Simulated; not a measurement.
# Angle-resolved view of bilayer HfBrN, part 4 of 4

Aim: the bands that angle-resolved photoemission would see on bilayer HfBrN, and the vacuum level.

DFT, PBEsol, plane-wave PAW, default files, scalar-relativistic (the session's first sound run).

So far, gap on the k-mesh (eV): step 3 (relaxation, PBEsol) 2.03; step 4 (bands by layer, PBEsol) 2.03; step 5 (with spin–orbit coupling, PBEsol spin-orbit) 2.04; step 6 (with LDA) 1.98.

### Step 7. Maps in the surface zone

This step: DFT, PBEsol, plane-wave PAW, default files, scalar-relativistic.

Analysers record intensity over the zone at fixed energy, so the same weights are taken on a square grid of wave vectors.

File input.yaml:

```yaml
crystal:
  lattice:
    - [3.5217393685, 0.0, 0.0]
    - [0.0, 4.083295421, 0.0]
    - [0.0, 0.0, 29.5098184]
  atoms:
    - { symbol: Br, position: [0.5, 0.5, 0.7396776409] }
    - { symbol: Hf, position: [0.0, 0.5, 0.6698385971] }
    - { symbol: "N", position: [0.0, 0.0, 0.6513913967] }
    - { symbol: "N", position: [0.5, 0.5, 0.6300976549] }
    - { symbol: Hf, position: [0.5, 0.0, 0.6116688078] }
    - { symbol: Br, position: [0.0, 0.0, 0.542135445] }
    - { symbol: Br, position: [0.5, 0.5, 0.457864555] }
    - { symbol: Hf, position: [0.0, 0.5, 0.3883311922] }
    - { symbol: "N", position: [0.0, 0.0, 0.3699023451] }
    - { symbol: "N", position: [0.5, 0.5, 0.3486086033] }
    - { symbol: Hf, position: [0.5, 0.0, 0.3301614029] }
    - { symbol: Br, position: [0.0, 0.0, 0.2603223591] }
kpoints:
  mp_grid: { grid: [8, 6, 1] }
scf:
  occupations: { method: fermi_dirac, width: 0.02 }
  n_extra_bands: 14
hamiltonian:
  xc: pbesol
  pseudopotentials: { kind: paw }
output:
  forces: true
  write_potential: true
  volumetric_format: []
  eigenstates:
    kpoints:
      - [0.3868106, 0.2890349, 0.0]
      - [0.4481295, 0.2890349, 0.0]
      - [-0.4905516, 0.2890349, 0.0]
      - [-0.4292326, 0.2890349, 0.0]
      - [-0.3679137, 0.2890349, 0.0]
      - [-0.3065947, 0.2890349, 0.0]
      # [... 113 more points ...]
      - [-0.0613189, 0.0, 0.0]
      - [0.0, 0.0, 0.0]
    e_range: [-3.0, 1.5]
    unfold:
      supercell_matrix: [[1, 0, 0], [0, 1, 0], [0, 0, 1]]
      layers:
        axis: 3
        edges: [0.124775, 0.359255, 0.401066, 0.598934, 0.640744, 0.875224]
```

On the command line:

```sh
$ dft run input.yaml --threads 4 --pin off --max-ram 14336MiB --backend cpu --events-out ev --progress --plain --runs-dir out
```

Numbers of over 12 decimals in the logs are rounded to 6 here.

The program printed:

```text
[...]
Crystal: 12 atoms, lattice volume = 424.360 Å³
Basis set: ecut = 420 eV, 8229 PW (Γ), exchange–correlation on 48×60×400 points (8 copies of the dense FFT grid, shifted against one another)
Bands: 90, of which v1, the nominal top of the filled ones, is band 76 counted from 1 (75 counted from 0)
Symmetry: 8 space group operations
[...]
k-points: 20 of 48
[...]
SCF iter   1: F=—  HF=-74872.492219 eV  |F-HF|=—  |Δ(HF+E_count)|=         —  Δρ=6.71e-3  dr2=2.18e-1  ethr=1.77e-3  ⟨swp⟩=8.3  Hψ=7841  notcnv=0  defer=14
[...]
SCF iter   8: F=-74872.449119 eV  HF=-74872.449119 eV  |F-HF|=1.79e-8  |Δ(HF+E_count)|=   1.34e-7  Δρ=3.32e-6  dr2=5.64e-8  ethr=6.58e-11  ⟨swp⟩=20.4  Hψ=18168  notcnv=0
SCF 1 converged in 8 iterations: F = -74872.449119 eV  dr2 = 5.64e-8
[...]
SCF converged after 8 iterations
Free energy (F): -74872.449119 eV
[...]
Internal energy: -74872.449119 eV  (E = F + TS)
E sigma→0 (E₀):  -74872.449119 eV
Fermi energy:    3.695075 eV
[...]
--- Forces (eV/Å), atoms counted from 1 ---
  atom   1  Br    -0.00000000     0.00000000     0.07206038
  atom   2  Hf    -0.00000000     0.00000000     0.05190102
  atom   3  N     -0.00000000    -0.00000000     0.01138252
  atom   4  N     -0.00000000     0.00000000     0.00430942
  atom   5  Hf    -0.00000000    -0.00000000     0.03777650
  atom   6  Br    -0.00000000    -0.00000000     0.00060820
  atom   7  Br     0.00000000     0.00000000    -0.00060820
  atom   8  Hf     0.00000000     0.00000000    -0.03777650
  atom   9  N      0.00000000    -0.00000000    -0.00430942
  atom  10  N      0.00000000     0.00000000    -0.01138252
  atom  11  Hf     0.00000000    -0.00000000    -0.05190102
  atom  12  Br     0.00000000    -0.00000000    -0.07206038
  max |Σ_I F_I| component: 1.39e-17 eV/Å
--- Band table (eV; the first three rows and the last of 20) ---
  k-point 0: bands = [... 72 lower, 1.9474, 2.0736, 2.6672, 2.6831, 4.7134, 4.7136, 5.7377, 5.7573, ... 10 higher]
  k-point 1: bands = [... 72 lower, 1.7087, 1.8220, 2.1496, 2.1614, 5.4224, 5.4310, 5.9328, 5.9517, ... 10 higher]
  k-point 2: bands = [... 72 lower, 1.3791, 1.4334, 1.5181, 1.5700, 5.8163, 5.9039, 5.9282, 5.9328, ... 10 higher]
  k-point 19: bands = [... 72 lower, 0.8269, 0.8269, 0.8387, 0.8387, 6.1666, 6.1666, 6.1943, 6.1943, ... 10 higher]
```

Run time: 61 s. Hardware: 4 threads of Intel Xeon at 2.70GHz, shared host; peak memory 2.6 GiB.

Numbers from this step:

- free energy: -74872.4491 eV
- Fermi energy: 3.695 eV
- gap on the k-mesh: 2.030 eV
- ionisation potential, upper face: 6.031 eV
- upper vacuum level less the lowest empty level (Kohn–Sham affinity): 4.001 eV
- ionisation potential, lower face: 6.031 eV

A(k, E = -0.30 eV), top over kx and ky. Zero: valence-band maximum; centre [0, 0, 0]; axes [1, 0, 0], [0, 1, 0].

Ten even steps from '_' (0.014 eV⁻¹) to '@' (0.991 eV⁻¹):
```
__________________________________________
__________________________________________
__________________________________________
__________________________________________
__________________________________________
__________________________________________
__________________________________________
....__....______________________....__....
______________..::**@@**::..______________
________________==%%--%%==________________
________________--++::++--________________
________________==%%--%%==________________
______________..::**@@**::..______________
....__....______________________....__....
__________________________________________
__________________________________________
__________________________________________
__________________________________________
__________________________________________
__________________________________________
__________________________________________
```
Columns: kx (Å⁻¹) from -1.09 to 1.09; rows upwards: ky (Å⁻¹) from -1.09 to 1.09.

A(k, E = -0.80 eV), top over kx and ky. Zero: valence-band maximum; centre [0, 0, 0]; axes [1, 0, 0], [0, 1, 0].

Values in eV⁻¹, 12 rows by 16 columns, each cell a mean:
```
0.92 0.81 0.90 0.72 0.25 0.11 0.10 0.18 0.18 0.10 0.11 0.25 0.72 0.90 0.81 0.92
0.06 0.05 0.06 0.06 0.05 0.04 0.07 0.13 0.13 0.07 0.04 0.05 0.06 0.06 0.05 0.06
0.06 0.06 0.06 0.06 0.05 0.05 0.07 0.13 0.13 0.07 0.05 0.05 0.06 0.06 0.06 0.06
1.11 0.96 1.06 0.90 0.30 0.12 0.10 0.18 0.18 0.10 0.12 0.30 0.90 1.06 0.96 1.11
1.10 1.90 1.66 0.89 1.01 1.30 1.22 1.44 1.44 1.22 1.30 1.01 0.89 1.66 1.90 1.10
0.48 0.39 0.46 0.47 0.62 1.01 0.48 1.25 1.25 0.48 1.01 0.62 0.47 0.46 0.39 0.48
0.48 0.39 0.46 0.47 0.62 1.01 0.48 1.25 1.25 0.48 1.01 0.62 0.47 0.46 0.39 0.48
1.10 1.90 1.66 0.89 1.01 1.30 1.22 1.44 1.44 1.22 1.30 1.01 0.89 1.66 1.90 1.10
1.11 0.96 1.06 0.90 0.30 0.12 0.10 0.18 0.18 0.10 0.12 0.30 0.90 1.06 0.96 1.11
0.06 0.06 0.06 0.06 0.05 0.05 0.07 0.13 0.13 0.07 0.05 0.05 0.06 0.06 0.06 0.06
0.06 0.05 0.06 0.06 0.05 0.04 0.07 0.13 0.13 0.07 0.04 0.05 0.06 0.06 0.05 0.06
0.92 0.81 0.90 0.72 0.25 0.11 0.10 0.18 0.18 0.10 0.11 0.25 0.72 0.90 0.81 0.92
```
Columns: kx (Å⁻¹) from -1.09 to 1.09; rows upwards: ky (Å⁻¹) from -1.09 to 1.09.

Levels are drawn here with a half width of 0.08 eV, so heights of A(k,E) don't compare between steps with other widths.

In the map at -0.30 eV the intensity peaks 0.22 Å⁻¹ from the map's centre (the map runs past the first zone), and 5 % of the points pass 30 % of that peak; the grid step of 0.11 Å⁻¹ is coarse against sharp contours.

### Step 8. Summary of results

```json
{
 "ionisation potential": "6.03 eV",
 "electron affinity (Kohn–Sham)": "4.00 eV"
}
```

**Reading.** The valence top of bilayer HfBrN lies 6.03 eV below the vacuum and the lowest empty level 4.00 eV without spin–orbit coupling (6.02 and 3.98 eV with it). The gap on the path is direct at Γ; with spin–orbit coupling it is direct at Γ, 2.04 eV. At 21.2 eV the valence spectrum has its highest listed peaks within 9.65 eV at 1.8 eV (Br 4p) and 3.7 eV (mixed, Hf 5d leading). At 1486.7 eV the valence spectrum has its highest listed peak within 13 eV at 11.1 eV (Hf 4f). The shell named is the one with most of the intensity, cross sections included, not always the one with most states there. In the main run, from 1486.7 eV towards hard X-rays the Br 4s share grows by 11 points, as its cross section falls more slowly with photon energy than those of the shells it gains on. With spin-orbit coupling on, the ionisation potential stays within 0.02 eV. With LDA, the ionisation potential moves from 6.03 to 6.26 eV. Semilocal functionals put filled localised shells such as Hf 4f too near the top of the filled states. The affinity uses the Kohn–Sham gap, which is too small, so the true affinity is lower and the true ionisation potential usually higher.

[Logs are printed without paths, hosts, clocks, repeated set-up lines and the standing remarks that a program may print on its own settings, such as how far it seeks lower states.]

[Hosts, paths, dates, database ids (printed as entryN), source tags and the programs' standing remarks are cut or masked in the printed files.]

[Maps of the electrostatic potential energy from the program leave out the sawtooth potential of an applied field or a dipole correction, so their vacuum need not be flat; work functions include it.]
